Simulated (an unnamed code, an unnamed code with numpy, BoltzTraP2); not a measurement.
# Band extrema and thermoelectric coefficients of RaF2, part 2 of 3

Aim: where do the bands of RaF2 have their extrema, how heavy are electrons and holes, and what Seebeck coefficient follows?

unnamed code; DFT PBEsol, scalar-relativistic, plane waves, PAW.

So far. Step 2 (A first look on a coarse mesh): The cell starts near rest (-1.0 GPa), and the mesh shows a gap of 5.97 eV. Step 4 (Bands over the whole zone): The path shows an indirect gap of 5.94 eV (valence top between K and Γ, conduction bottom at Γ). The least direct gap is 6.11 eV.

The database entry behind the starting cell is an old determination (1936), so it need not match the best structure at ambient conditions.

## 6. Search between mesh points

Input file input.yaml:

```yaml
crystal:
  lattice:
    - [0.0, 3.184, 3.184]
    - [3.184, 0.0, 3.184]
    - [3.184, 3.184, 0.0]
  atoms:
    - { symbol: Ra, position: [0.0, 0.0, 0.0] }
    - { symbol: F, position: [0.25, 0.25, 0.25] }
    - { symbol: F, position: [0.75, 0.75, 0.75] }
kpoints:
  mp_grid: { grid: [6, 6, 6] }
hamiltonian:
  xc: pbesol
scf:
  occupations: { method: gaussian, width: 0.01 }
  n_extra_bands: 9
output:
  eigenvalues: true
  eigenstates:
    kpoints:
      - [0.0, 0.244024188, -0.244024188]
      - [0.0, 0.253045286, -0.23500309]
      - [0.009021098, 0.244024188, -0.23500309]
      - [0.009021098, 0.253045286, -0.244024188]
      - [0.00637888, 0.250403067, -0.231266428]
      - [-0.00637888, 0.250403067, -0.244024188]
      - [0.00637888, 0.256781947, -0.237645308]
      - [-0.00637888, 0.244024188, -0.237645308]
      - [0.012757759, 0.250403067, -0.237645308]
      - [0.0, 0.237645308, -0.237645308]
      - [0.0, 0.23500309, -0.253045286]
      - [-0.009021098, 0.244024188, -0.253045286]
      - [-0.009021098, 0.23500309, -0.244024188]
      - [-0.00637888, 0.237645308, -0.256781947]
      - [0.00637888, 0.237645308, -0.244024188]
      - [-0.00637888, 0.231266428, -0.250403067]
      - [0.00637888, 0.244024188, -0.250403067]
      - [-0.012757759, 0.237645308, -0.250403067]
      - [0.0, 0.250403067, -0.250403067]
checkpoint:
  read: start.run
  write: ck
  compress: false
  write_wavefunctions: false
  write_every: 100000
```

On the command line:

```
$ dft run input.yaml --threads 4 --pin off --max-ram 9216MiB --backend cpu --events-out ev --progress --plain --runs-dir out
```

Numbers of over 12 decimals in the logs are rounded to 6 here.

Log:

```text
[...]
Crystal: 3 atoms, lattice volume = 64.558 Å³
Basis set: ecut = 540 eV, 1837 PW (Γ)
Bands: 26, of which v1, the nominal top of the filled ones, is band 17 counted from 1 (16 counted from 0)
Symmetry: 48 space group operations
[...]
k-points: 16 of 216
[...]
--- Band table (eV; the first three rows and the last of 16) ---
  k-point 0: bands = [... 13 lower, 3.1845, 4.4930, 4.4930, 4.4930, 10.6069, 14.3775, 14.3775, 16.4907, ... 5 higher]
  k-point 1: bands = [... 13 lower, 3.4773, 4.2962, 4.4855, 4.4855, 11.2816, 14.2844, 14.2844, 16.0760, ... 5 higher]
  k-point 2: bands = [... 13 lower, 3.9367, 4.1174, 4.5019, 4.5019, 12.5994, 14.1958, 14.1958, 14.9489, ... 5 higher]
  k-point 15: bands = [... 13 lower, 4.2838, 4.3145, 4.3770, 4.4455, 12.0357, 14.3666, 15.1077, 15.6390, ... 5 higher]
[key lines of the parts left out:]
SCF converged after 3 iterations
Free energy (F): -16792.041653 eV
Fermi energy:    7.622459 eV
```

Elapsed: 1.2 s, on 4 threads of Arm Neoverse V1, shared host; peak memory 0.42 GiB.

## 7. Curvature at the band edges

Central differences along 13 directions give the curvature at each extremum. Two step lengths are used, which the caption names.

input.yaml, the sections that differ from step 6:

```yaml
output:
  eigenvalues: true
  eigenstates:
    kpoints:
      - [0.0, 0.0, 0.0]
      - [0.0, 0.004053995, 0.004053995]
      - [0.004053995, 0.0, 0.004053995]
      - [0.004053995, 0.004053995, 0.0]
      - [0.002866607, 0.002866607, 0.005733214]
      - [-0.002866607, 0.002866607, 0.0]
      - [0.002866607, 0.005733214, 0.002866607]
      - [-0.002866607, 0.0, 0.002866607]
      [... 98 more points cut here ...]
# crystal, kpoints, hamiltonian, scf, checkpoint: as in step 6
```

Log:

```text
[...]
Crystal: 3 atoms, lattice volume = 64.558 Å³
Basis set: ecut = 540 eV, 1837 PW (Γ)
Bands: 26, of which v1, the nominal top of the filled ones, is band 17 counted from 1 (16 counted from 0)
Symmetry: 48 space group operations
[...]
k-points: 16 of 216
[...]
SCF iter   3: F=-16792.041653 eV  HF=-16792.041653 eV  |F-HF|=4.37e-11  |Δ(HF+E_count)|=  2.15e-10  Δρ=6.03e-7  dr2=2.77e-10  ethr=3.84e-12  ⟨swp⟩=1.0  Hψ=1072  notcnv=0
SCF 1 converged in 3 iterations: F = -16792.041653 eV  dr2 = 2.77e-10
[...]
SCF converged after 3 iterations
Free energy (F): -16792.041653 eV
[...]
Internal energy: -16792.041653 eV  (E = F + TS)
E sigma→0 (E₀):  -16792.041653 eV
Fermi energy:    7.622459 eV
[...]
--- Band table (eV; the first three rows and the last of 16) ---
  k-point 0: bands = [... 13 lower, 3.1845, 4.4930, 4.4930, 4.4930, 10.6069, 14.3775, 14.3775, 16.4907, ... 5 higher]
  k-point 1: bands = [... 13 lower, 3.4773, 4.2962, 4.4855, 4.4855, 11.2816, 14.2844, 14.2844, 16.0760, ... 5 higher]
  k-point 2: bands = [... 13 lower, 3.9367, 4.1174, 4.5019, 4.5019, 12.5994, 14.1958, 14.1958, 14.9489, ... 5 higher]
  k-point 15: bands = [... 13 lower, 4.2838, 4.3145, 4.3770, 4.4455, 12.0357, 14.3666, 15.1077, 15.6390, ... 5 higher]
```

Elapsed: 2.8 s, on 4 threads; peak memory 0.46 GiB.

Numbers from this step:

| Item | Value |
| --- | --- |
| gap | 5.941 eV |
| least direct gap at the extrema | 6.114 eV |

Principal masses from central differences at 0.008 and 0.03 1/Å; none where several bands meet, where no mass tensor could be fitted or where the gap at the point is too small for a parabola. Band extrema:

```csv
band,point,k1,k2,k3,valleys in the zone,degeneracy,E - E_VBM (eV),direct gap there (eV),m1 (m_e),m2 (m_e),m3 (m_e),DOS mass of one valley (m_e),conductivity mass (m_e),non-parabolicity (1/eV)
conduction,Γ,0,0,0,1,1,5.941,6.114,0.412,0.412,0.412,0.412,0.412,-
valence,Γ-K 0.65,0,0.2442,-0.2442,12,1,0,8.042,2.44,3.02,7.57,3.82,3.43,-
```

Cartesian directions of the cell. Directional masses, by row:

| band | point | branch from the edge | offset from the edge (eV) | m along 100 (m_e) | m along 010 (m_e) | m along 001 (m_e) | m along 110 (m_e) | m along 101 (m_e) | m along 011 (m_e) | m along 111 (m_e) |
| --- | --- | --- | --- | --- | --- | --- | --- | --- | --- | --- |
| conduction | Γ | 1 | 0 | 0.412 | 0.412 | 0.412 | 0.412 | 0.412 | 0.412 | 0.412 |
| valence | Γ-K 0.65 | 1 | 0 | 3.02 | 3.69 | 3.69 | 3.32 | 3.32 | 7.58 | 5.04 |

Band alignment, in eV, zero at the valence-band maximum:

```csv
,energy (eV)
conduction Γ,5.94
valence Γ-K 0.65,0.00
```

The refined gap is 5.941 eV, 28 meV under the value on the ground-state mesh, which misses an extremum. Spin–orbit coupling is left out, and with these heavy atoms it can move the edges and change the masses.

## 8. Transport from the interpolated bands

The bands are interpolated by star functions and summed on a fine mesh. With rigid bands and one relaxation time τ, the Seebeck coefficient is free of τ and the conductivities scale with it.

This step: DFT PBEsol, scalar-relativistic, plane waves, PAW (unnamed code with numpy post-processing).

This step gave:

* hole density-of-states mass at 300 K: 23.3 m_e, all valleys
* electron density-of-states mass at 300 K: 0.415 m_e, all valleys; rough where light
* gap used: 5.941 eV

Rigid bands, constant relaxation time; rows that the mesh does not resolve are left out; x, y and z agree. Transport, by row, the first 40 of 48 rows:

```
T (K)  doping (cm^-3, + holes)  mu - E_VBM (eV)  S x (uV/K)  sigma/tau x (1/(Ω m s))  kappa_e/tau x (W/(m K s))  S² sigma/tau x (W/(m K² s))  R_H, B along z (cm³/C)  Lorenz number (1e-8 V²/K²)  conductivity mass (m_e)  minority/majority carriers  mean S with tau ~ 1/DOS (uV/K)
  200                 -1.00e21             6.73        -9.5                  5.39e19                    2.63e14                       4.87e9                -0.00624                        2.44                    0.522                   3.70e-170                              -4
  200                 -3.00e20            6.317         -19                  1.85e19                    9.00e13                       6.69e9                 -0.0208                        2.44                    0.458                   3.20e-159                           -11.3
  200                 -1.00e20            6.125       -38.7                  6.52e18                    3.08e13                       9.75e9                 -0.0622                        2.36                    0.432                   6.40e-154                           -25.2
  200                 -3.00e19            6.022         -82                  2.00e18                    8.82e12                      1.35e10                  -0.208                         2.2                    0.422                   8.60e-151                           -57.9
  200                 -1.00e19            5.974      -147.4                  6.72e17                    2.74e12                      1.46e10                  -0.625                        2.04                    0.419                   4.10e-149                          -112.4
  200                 -3.00e18            5.942      -237.8                  2.03e17                    7.77e11                      1.15e10                   -2.08                        1.92                    0.417                   8.80e-148                          -196.1
  200                 -1.00e18             5.92      -328.4                  6.76e16                    2.54e11                       7.29e9                   -6.24                        1.88                    0.417                   9.50e-147                          -284.2
  200                 -1.00e17            5.879      -524.9                  6.76e15                    2.51e10                       1.86e9                   -62.4                        1.86                    0.417                   1.00e-144                          -479.4
  200                  1.00e17            0.165        1035                  7.04e14                     2.30e9                       7.54e8                    54.4                        1.63                        4                   1.00e-144                           973.5
  200                  1.00e18           0.1253       836.2                  7.04e15                    2.30e10                       4.92e9                    5.44                        1.63                        4                   1.00e-146                           775.1
  200                  3.00e18           0.1063       741.5                  2.11e16                    6.90e10                      1.16e10                    1.81                        1.63                        4                   1.20e-147                           680.4
  200                  1.00e19           0.0855       637.8                  7.04e16                    2.30e11                      2.86e10                   0.544                        1.63                        4                   1.00e-148                           576.8
  200                  3.00e19           0.0665       543.3                  2.11e17                    6.89e11                      6.23e10                   0.181                        1.63                     4.01                   1.20e-149                           482.3
  200                  1.00e20           0.0455         440                  7.02e17                    2.30e12                      1.36e11                  0.0543                        1.63                     4.01                   1.00e-150                           379.3
  200                  3.00e20           0.0258       346.7                  2.10e18                    6.86e12                      2.52e11                  0.0181                        1.64                     4.03                   1.10e-151                           286.9
  200                  1.00e21           0.0025       247.3                  6.86e18                    2.26e13                      4.20e11                 0.00537                        1.64                     4.11                   8.40e-153                           190.4
  300                 -1.00e21            6.729         -13                  5.39e19                    3.93e14                       9.10e9                -0.00624                        2.43                    0.523                   2.50e-113                            -5.6
  300                 -3.00e20            6.316       -28.5                  1.85e19                    1.33e14                      1.50e10                 -0.0208                         2.4                    0.458                   7.50e-106                           -16.6
  300                 -1.00e20            6.123       -57.4                  6.50e18                    4.48e13                      2.14e10                 -0.0623                         2.3                    0.434                   3.80e-102                             -38
  300                 -3.00e19            6.017      -115.8                  1.99e18                    1.26e13                      2.67e10                  -0.208                         2.1                    0.424                   7.70e-100                           -84.4
  300                 -1.00e19            5.964      -191.8                  6.69e17                    3.93e12                      2.46e10                  -0.625                        1.96                    0.421                    1.80e-98                          -152.9
  300                 -3.00e18            5.924      -287.9                  2.01e17                    1.14e12                      1.67e10                   -2.08                        1.89                     0.42                    2.90e-97                          -244.7
  300                 -1.00e18            5.893      -380.3                  6.72e16                    3.76e11                       9.72e9                   -6.24                        1.86                    0.419                    2.90e-96                          -335.6
  300                 -1.00e17            5.832      -577.6                  6.72e15                    3.74e10                       2.24e9                   -62.4                        1.85                    0.419                    3.00e-94                          -532.3
  300                  1.00e17            0.265        1080                  6.21e14                     2.41e9                       7.24e8                    53.2                        1.29                     4.54                    3.00e-94                            1028
  300                  1.00e18           0.2055       881.1                  6.21e15                    2.41e10                       4.82e9                    5.32                        1.29                     4.54                    3.00e-96                           829.9
  300                  3.00e18           0.1771       786.5                  1.86e16                    7.24e10                      1.15e10                    1.77                        1.29                     4.54                    3.40e-97                           735.3
  300                  1.00e19           0.1459       682.7                  6.21e16                    2.41e11                      2.89e10                   0.532                        1.29                     4.54                    3.00e-98                           631.6
  300                  3.00e19           0.1175       588.1                  1.86e17                    7.23e11                      6.44e10                   0.177                         1.3                     4.54                    3.40e-99                             537
  300                  1.00e20           0.0861       484.5                  6.20e17                    2.41e12                      1.45e11                  0.0531                         1.3                     4.55                   3.00e-100                           433.6
  300                  3.00e20           0.0572       390.3                  1.85e18                    7.20e12                      2.82e11                  0.0177                         1.3                     4.57                   3.30e-101                           340.1
  300                  1.00e21           0.0241       288.1                  6.08e18                    2.37e13                      5.04e11                 0.00526                         1.3                     4.64                   2.70e-102                           239.9
  400                 -1.00e21            6.728       -17.3                  5.38e19                    5.22e14                      1.61e10                -0.00624                        2.42                    0.523                    7.60e-85                            -7.3
  400                 -3.00e20            6.314       -37.9                  1.84e19                    1.75e14                      2.65e10                 -0.0208                        2.37                    0.459                    4.20e-79                           -22.2
  400                 -1.00e20             6.12       -75.1                  6.47e18                    5.77e13                      3.65e10                 -0.0624                        2.23                    0.435                    3.50e-76                           -50.9
  400                 -3.00e19            6.011        -144                  1.98e18                    1.61e13                      4.11e10                  -0.208                        2.03                    0.426                    2.80e-74                          -108.4
  400                 -1.00e19            5.951      -225.5                  6.66e17                    5.12e12                      3.39e10                  -0.624                        1.92                    0.423                    4.80e-73                          -184.3
  400                 -3.00e18            5.901      -324.2                  2.00e17                    1.50e12                      2.11e10                   -2.08                        1.87                    0.422                    6.70e-72                          -280.1
  400                 -1.00e18            5.861      -417.4                  6.68e16                    4.97e11                      1.16e10                   -6.24                        1.86                    0.422                    6.50e-71                          -372.3
  400                 -1.00e17            5.781      -615.1                  6.68e15                    4.95e10                       2.53e9                   -62.4                        1.85                    0.422                    6.60e-69                          -569.6
```

Mean of the diagonal. The Seebeck coefficient by p-type doping:

```csv
p-type doping (cm^-3),200 K (μV/K),300 K (μV/K),400 K (μV/K)
1.0e17,1035,1080,1105
1.0e18,836,881,906
3.0e18,742,786,812
1.0e19,638,683,708
3.0e19,543,588,613
1.0e20,440,484,510
3.0e20,347,390,415
1.0e21,247,288,312
```

The density of states has structure finer than the step of the table below, so its rows give means over 0.25 eV, whole bins alone (the curve runs from -1.5 to 7.42 eV). Peaks (eV: height): -1.020: 9.51, -0.340: 11.0, -0.100: 20.0.

Table of density of states by energy, zero at the valence-band maximum; means over each step:

energy (eV), density of states (states/eV/cell) and a bar:
```
    -1.25        5.4 ##############
    -1.00        8.0 ####################
    -0.75        7.3 ##################
    -0.50        7.4 ###################
    -0.25       11.8 ##############################
     0.00        6.9 ##################
     0.25        0.0 
     0.50        0.0 
     0.75        0.0 
     1.00        0.0 
     1.25        0.0 
     1.50        0.0 
     1.75        0.0 
     2.00        0.0 
     2.25        0.0 
     2.50        0.0 
     2.75        0.0 
     3.00        0.0 
     3.25        0.0 
     3.50        0.0 
     3.75        0.0 
     4.00        0.0 
     4.25        0.0 
     4.50        0.0 
     4.75        0.0 
     5.00        0.0 
     5.25        0.0 
     5.50        0.0 
     5.75        0.0 
     6.00        0.0 
     6.25        0.1 
     6.50        0.1 
     6.75        0.1 
     7.00        0.2 
     7.25        0.8 ##
```

Settings: bands on 16×16×16 points, 940 star functions (5 a point), sums on 99×99×99; no shift of the gap.

The thermal density-of-states mass of electrons, 0.41 mₑ, agrees with 0.41 mₑ from the curvature and the valley count.

(Continued in part 3 of 3.)

[Launcher and loader lines and one remark on files are left out of these logs.]

[Logs are printed without paths, hosts, clocks, repeated set-up lines and the standing remarks that a program may print on its own settings, such as how far it seeks lower states.]

[Hosts, paths, dates, database ids (printed as entryN), source tags and the programs' standing remarks are cut or masked in the printed files.]
